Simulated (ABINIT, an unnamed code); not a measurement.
# Au (Gold): heat capacity C_V against temperature, fitted and tested on a withheld row

The database entry behind the starting cell differs from later determinations by our own check (0.1 to 0.3 % short, probably kX units), so it need not match the best structure at ambient conditions.

System: Au (Gold), 1 Au in the cell, space group Fm-3m. Cell as run: a = 2.938, b = 2.938, c = 2.938 Å, angles 60.0, 60.0, 60.0°, 1 atoms.

Method: DFT PBE, scalar-relativistic, plane waves, PseudoDojo norm-conserving pseudopotentials (ABINIT 10.8.3). Settings shared by all rows: cutoff 32 Ha, 12×12×12 k-mesh, nonlocal form Legendre, Gaussian occupations, smearing width 0.01 Ha, 6×6×6 q-mesh, DOS mesh 19×19×19. These meshes don't fix the electron-phonon coupling of Au (Gold): λ on the q mesh runs from 0.17 to 0.21 with the way of summing, weak coupling throughout. The base run prints -1.6 GPa, mostly the error of a finite basis; the relaxation, with a smoothed and higher cutoff, had brought the cell to rest. An error of this size shows a cutoff that is short for these files. λ is 0.21 by tetrahedra on the dense mesh and 0.20 by the unnamed code's sums without a broadening; neither is converged in the meshes. These are harmonic frequencies at zero temperature: anharmonic shifts and linewidths and thermal expansion are left out. Spin-orbit coupling is left out, which can matter for the heavy elements here. The cutoff lies under the value recommended for these files.

Harmonic thermodynamic functions per atom, summed over the density of states scaled to three modes an atom; melting is ignored.

Results; the value marked ? is withheld:

```tsv
temperature (K)	heat capacity C_V (J/mol-atom/K)
0	0.00
50	16.41
100	22.16
200	24.19
300	?
400	24.75
500	24.82
600	24.86
700	24.88
800	24.90
900	24.90
1000	24.91
```

Fit the rows given and predict the heat capacity C_V at temperature = 300 K.

**Law.** At high temperature the harmonic heat capacity approaches 3R as C_V = 3R (1 − Θ²/20T² + b/T⁴), a parabola in 1/T², with Θ the second-moment Debye temperature. Only rows above 0.85 × 3R are used. In symbols, C_V = c0 + c1 w + c2 w², w = 10⁴/T², with heat capacity C_V in J/mol-atom/K.

**Fit.** Least squares on 9 rows gives c0 = 24.9429, c1 = -3.0874 and c2 = 0.30451.

```tsv
temperature (K)	w	computed	fit	computed − fit
100	1	22.16	22.160	0.000
200	0.25	24.19	24.190	0.000
400	0.0625	24.75	24.751	-0.001
500	0.04	24.82	24.820	0.000
600	0.027778	24.86	24.857	0.003
700	0.020408	24.88	24.880	0.000
800	0.015625	24.90	24.895	0.005
900	0.012346	24.90	24.905	-0.005
1000	0.01	24.91	24.912	-0.002
```

The intercept, 24.94, stands against 3R = 24.94 J/(mol K). From the linear term, Θ = √(−20 × 10⁴ c1 / c0) = 157 K.

**Prediction.** At temperature = 300 K, w = 0.11111, so the law predicts 24.604 J/mol-atom/K. The computed value is 24.60 J/mol-atom/K, within one unit of its last digit of the prediction. The row lies between fitted rows, so this is an interpolation. The miss is of the size of the rounding of the printed values.

Wall times in the study that this comes from, which may hold more runs than are used here (ABINIT, PBE, Au, 1 atom, k-mesh 12×12×12, cutoff 32 Ha), on shared hosts:

| run | q-mesh | hardware | wall time |
| --- | --- | --- | --- |
| single point | – | 16 MPI ranks of Arm Neoverse V1 | 5 s |
| phonons by linear response | 6×6×6 | 16 MPI ranks of Arm Neoverse V1 | 36 min |
| phonon density of states | 6×6×6 | 1 thread of Arm Neoverse V1 | 0.67 s |

Each time is that of one step. Some steps read the files of earlier runs, which need not all be listed here.

[Host names and launcher messages were left out of these logs when they were recorded.]

[Logs are printed without paths, hosts, clocks, repeated set-up lines and the standing remarks that a program may print on its own settings, such as how far it seeks lower states.]

[Hosts, paths, dates, database ids (printed as entryN), source tags and the programs' standing remarks are cut or masked in the printed files.]
